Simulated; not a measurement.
# Static dielectric constant and longitudinal phonon frequencies of cubic KZnF₃ from its three polar modes

## Problem

KZnF₃ is a cubic perovskite used as a host for transition-metal ions. Its static dielectric constant sets how strongly the lattice screens a charged defect, and its longitudinal frequencies mark the upper edges of the infrared bands in which the crystal reflects strongly. For any direction of polarisation there are three infrared-active transverse modes. Their computed frequencies and oscillator strengths are listed here with the other inputs, followed by the settings of the calculation.

| quantity | symbol | value | unit | origin |
| --- | --- | --- | --- | --- |
| volume of the primitive cell | $\Omega$ | 66.312 | Å³ | computed [1] |
| electronic dielectric constant along this axis | $\varepsilon_\infty$ | 2.265 | – | computed [1] |
| transverse frequency of polar mode 1 | $\omega_1$ | 131.7 | cm⁻¹ | computed [1] |
| oscillator strength of mode 1, the squared mode charge (Σ Z* e/√M)² | $S_1$ | 0.04925 | e²/u | computed [1] |
| transverse frequency of polar mode 2 | $\omega_2$ | 190.4 | cm⁻¹ | computed [1] |
| oscillator strength of mode 2, the squared mode charge (Σ Z* e/√M)² | $S_2$ | 0.1650 | e²/u | computed [1] |
| transverse frequency of polar mode 3 | $\omega_3$ | 426.8 | cm⁻¹ | computed [1] |
| oscillator strength of mode 3, the squared mode charge (Σ Z* e/√M)² | $S_3$ | 0.1367 | e²/u | computed [1] |

[1] Computed: unnamed code, DFT r2SCAN, scalar-relativistic, plane waves, PAW; PAW set soft_1.

Constants: $e$ = 1.6022×10⁻¹⁹ C; $u$ = 1.6605×10⁻²⁷ kg; $e^2/4\pi\varepsilon_0$ = 14.4 eV Å; $c$ = 2.9979×10⁸ m/s.

The runs behind the computed values (settings):

| task | program | k mesh | cutoff | occupations | volume an atom (Å³) | gap on the mesh (eV) |
| --- | --- | --- | --- | --- | --- | --- |
| phonons by linear response | unnamed code | 6×6×6 | 500 eV | fixed | 13.262 | 4.63 |

Frequencies are given as wavenumbers. The symbol $\Omega$ without an index is the cell volume; $\Omega_j$ with an index is the ionic plasma frequency of mode $j$.

(a) Derive the dielectric function of the three modes and find the static dielectric constant.

(b) Find the three longitudinal frequencies and test them against the static constant.

(c) Treat the strongest mode, and then the highest, as if it were the only polar mode. How large is the error, and what decides its sign?

(d) Which input limits the accuracy of the static constant?

## Three oscillators in one field

In the harmonic approximation, without damping, the amplitude of a polar mode in a macroscopic field $E$ obeys

$$\ddot Q_j=-\omega_j^2Q_j+p_jE,\qquad p_j=\sum \frac{Z^*e}{\sqrt M},$$

and the mode adds $p_jQ_j/\Omega$ to the polarisation. The electrons are taken to follow at once, so that they contribute a constant $\varepsilon_\infty$; this is safe because the electronic gap lies far above the phonon energies. Solving for an oscillating field gives

$$\varepsilon(\omega)=\varepsilon_\infty+\sum_j\frac{\Omega_j^2}{\omega_j^2-\omega^2},\qquad \Omega_j^2=\frac{p_j^2}{\varepsilon_0\Omega}=K\frac{S_j}{\Omega}.$$

Here $S_j$ is $p_j^2$ in units of $e^2/u$, and $K$ converts strength over volume to a squared wavenumber:

$$K=\frac{e^2}{\varepsilon_0\,u\,\text{Å}^3\,(2\pi c)^2}
=\frac{4\pi\times14.4\times1.6022\times10^{-19}}{1.6605\times10^{-27}\times10^{-20}\times(2\pi\times2.9979\times10^{10})^2}
=4.9210\times10^{7}\ \text{cm}^{-2}\,\text{Å}^3\,u/e^2.$$

The factor $1.6022\times10^{-19}$ turns eV into J, $10^{-20}$ turns Å² into m², and $c$ is in cm/s. The three squared plasma frequencies are

$$\Omega_1^2=\frac{4.9210\times10^{7}\times0.04925}{66.312}=36550\ \text{cm}^{-2},$$

$$\Omega_2^2=\frac{4.9210\times10^{7}\times0.1650}{66.312}=1.224\times10^{5}\ \text{cm}^{-2},$$

$$\Omega_3^2=\frac{4.9210\times10^{7}\times0.1367}{66.312}=1.014\times10^{5}\ \text{cm}^{-2}.$$

## The static constant

At $\omega=0$,

$$\varepsilon(0)=2.265+\frac{36550}{131.7^2}+\frac{1.224\times10^{5}}{190.4^2}+\frac{1.014\times10^{5}}{426.8^2}$$

$$=2.265+2.107+3.376+0.5567=8.305.$$

The highest mode has nearly the strength of the second but adds little, because its stiff springs yield little displacement in a static field.

## The longitudinal frequencies

A longitudinal wave has $D=0$ with $E\neq0$, so its frequency is a zero of $\varepsilon(\omega)$. Between two neighbouring poles $\varepsilon$ rises from $-\infty$ to $+\infty$, which puts exactly one zero there; above the last pole it rises from $-\infty$ to $\varepsilon_\infty$, which gives the third. The function changes sign within these brackets:

ε(ω) a little below and above each zero (arithmetic):

| zero | ω below (cm⁻¹) | ε | ω above (cm⁻¹) | ε |
| --- | --- | --- | --- | --- |
| 1 | 142.00 | −2.4661 | 146.00 | 1.8863 |
| 2 | 283.54 | −0.091089 | 287.54 | 0.088489 |
| 3 | 496.43 | −0.054230 | 500.43 | 0.051467 |

Each bracket is halved repeatedly, keeping the half at whose ends $\varepsilon$ has opposite signs, until both ends round to the same tenth of a wavenumber. The zeros are

$$\omega_{L1}=144.0,\qquad \omega_{L2}=285.5,\qquad \omega_{L3}=498.4\ \text{cm}^{-1}.$$

Writing $\varepsilon(\omega)$ as a product over its zeros and poles and setting $\omega=0$ gives the generalised Lyddane-Sachs-Teller relation, which tests them:

$$\varepsilon(0)=\varepsilon_\infty\prod_j\frac{\omega_{Lj}^2}{\omega_j^2}
=2.265\left(\frac{144.0}{131.7}\times\frac{285.5}{190.4}\times\frac{498.4}{426.8}\right)^2=8.302.$$

This agrees with the direct sum within the rounding of the frequencies.

From each transverse frequency to the zero above it $\varepsilon$ is negative and the crystal reflects strongly. Damping would round the edges of these reststrahlen bands.

## One mode at a time

If only mode $j$ were polar, the condition $\varepsilon=0$ would give $\omega_L^2=\omega_j^2+\Omega_j^2/\varepsilon_\infty$. For the strongest mode and the highest mode this yields

$$\omega_{L2}^{\rm alone}=\sqrt{190.4^2+\frac{1.224\times10^{5}}{2.265}}=300.5\ \text{cm}^{-1},$$

$$\omega_{L3}^{\rm alone}=\sqrt{426.8^2+\frac{1.014\times10^{5}}{2.265}}=476.4\ \text{cm}^{-1}.$$

The reference is the full calculation from the same run: the dynamical matrix diagonalised with the macroscopic field included, and the relaxed-ion dielectric tensor.

| quantity | model | reference value | unit | model less reference |
| --- | --- | --- | --- | --- |
| strongest mode taken alone, against the diagonalisation of the dynamical matrix with the macroscopic field (longitudinal mode next above it) | 300.5 | 285.5 (a) | cm⁻¹ | +15 (+5.3 %) |
| highest mode taken alone, against the diagonalisation of the dynamical matrix with the macroscopic field (highest of these longitudinal modes) | 476.4 | 498.5 (a) | cm⁻¹ | −22 (−4.4 %) |
| highest zero of ε(ω), against the diagonalisation of the dynamical matrix with the macroscopic field | 498.4 | 498.5 (a) | cm⁻¹ | −0.10 (−0.0 %) |
| static dielectric constant, against the relaxed-ion tensor of the same run | 8.305 | 8.307 (a) | – | −0.0020 (−0.0 %) |

(a) Full calculation, as in [1].

The last two lines check units and bookkeeping, since both sides express the same physics with the same inputs. The first two show the error of the isolated-mode formula: 15 cm⁻¹ too high for the strongest mode, 22 cm⁻¹ too low for the highest.

The signs follow from rearranging $\varepsilon(\omega_L)=0$ exactly:

$$\omega_L^2=\omega_j^2+\frac{\Omega_j^2}{\varepsilon_b},\qquad
\varepsilon_b=\varepsilon_\infty+\sum_{i\neq j}\frac{\Omega_i^2}{\omega_i^2-\omega_L^2}.$$

The other modes change the background that screens mode $j$. Those with transverse frequencies above $\omega_L$ follow the field and add to the screening; those below move against it and reduce it. For the highest mode both others lie below, so the true background is smaller than $\varepsilon_\infty$ and the true frequency is higher than the isolated one. For the strongest mode the two neighbours compete, and the extra screening by mode 3 wins. For the lowest mode both others add screening, so the isolated formula would again come out too high.

The formula is first-order perturbation theory in the macroscopic field, and needs $\Omega_j^2/\varepsilon_\infty$ to be small beside the spacings of the squared transverse frequencies. For mode 2 it exceeds the spacing to mode 1, so the condition fails in this crystal. The longitudinal vibrations are then mixtures of the transverse patterns, and pairing each with the transverse mode just below it is a convention.

## The input that limits the static constant

If the frequencies have similar relative errors, the limiting input is $\omega_2$, because mode 2 supplies the largest term in $\varepsilon(0)$ and that term varies as $\omega_2^{-2}$. An error of roughly 5 %, plausible for a low polar mode at this level of theory, changes the term by roughly 10 %, or about 0.3 in $\varepsilon(0)$; too low a frequency makes the constant too large. The term of mode 1 follows the same law and is somewhat smaller, so errors of the same sign in both frequencies add up.

The fixed cell shape costs nothing here: the crystal has inversion symmetry, so no piezoelectric strain adds to the static constant.

Wall times in the study that this comes from, which may hold more runs than are used here (r2SCAN, KZnF3, 5 atoms, k-mesh 6×6×6, cutoff 500 eV), all on 4 threads of Intel Xeon at 2.50GHz (Skylake/Cascade Lake), shared host:

| run | wall time |
| --- | --- |
| cell relaxation | 48 s |
| DFPT phonons | 4.7 min |

[Starting structures of one or more of these runs were taken from the Crystallography Open Database.]
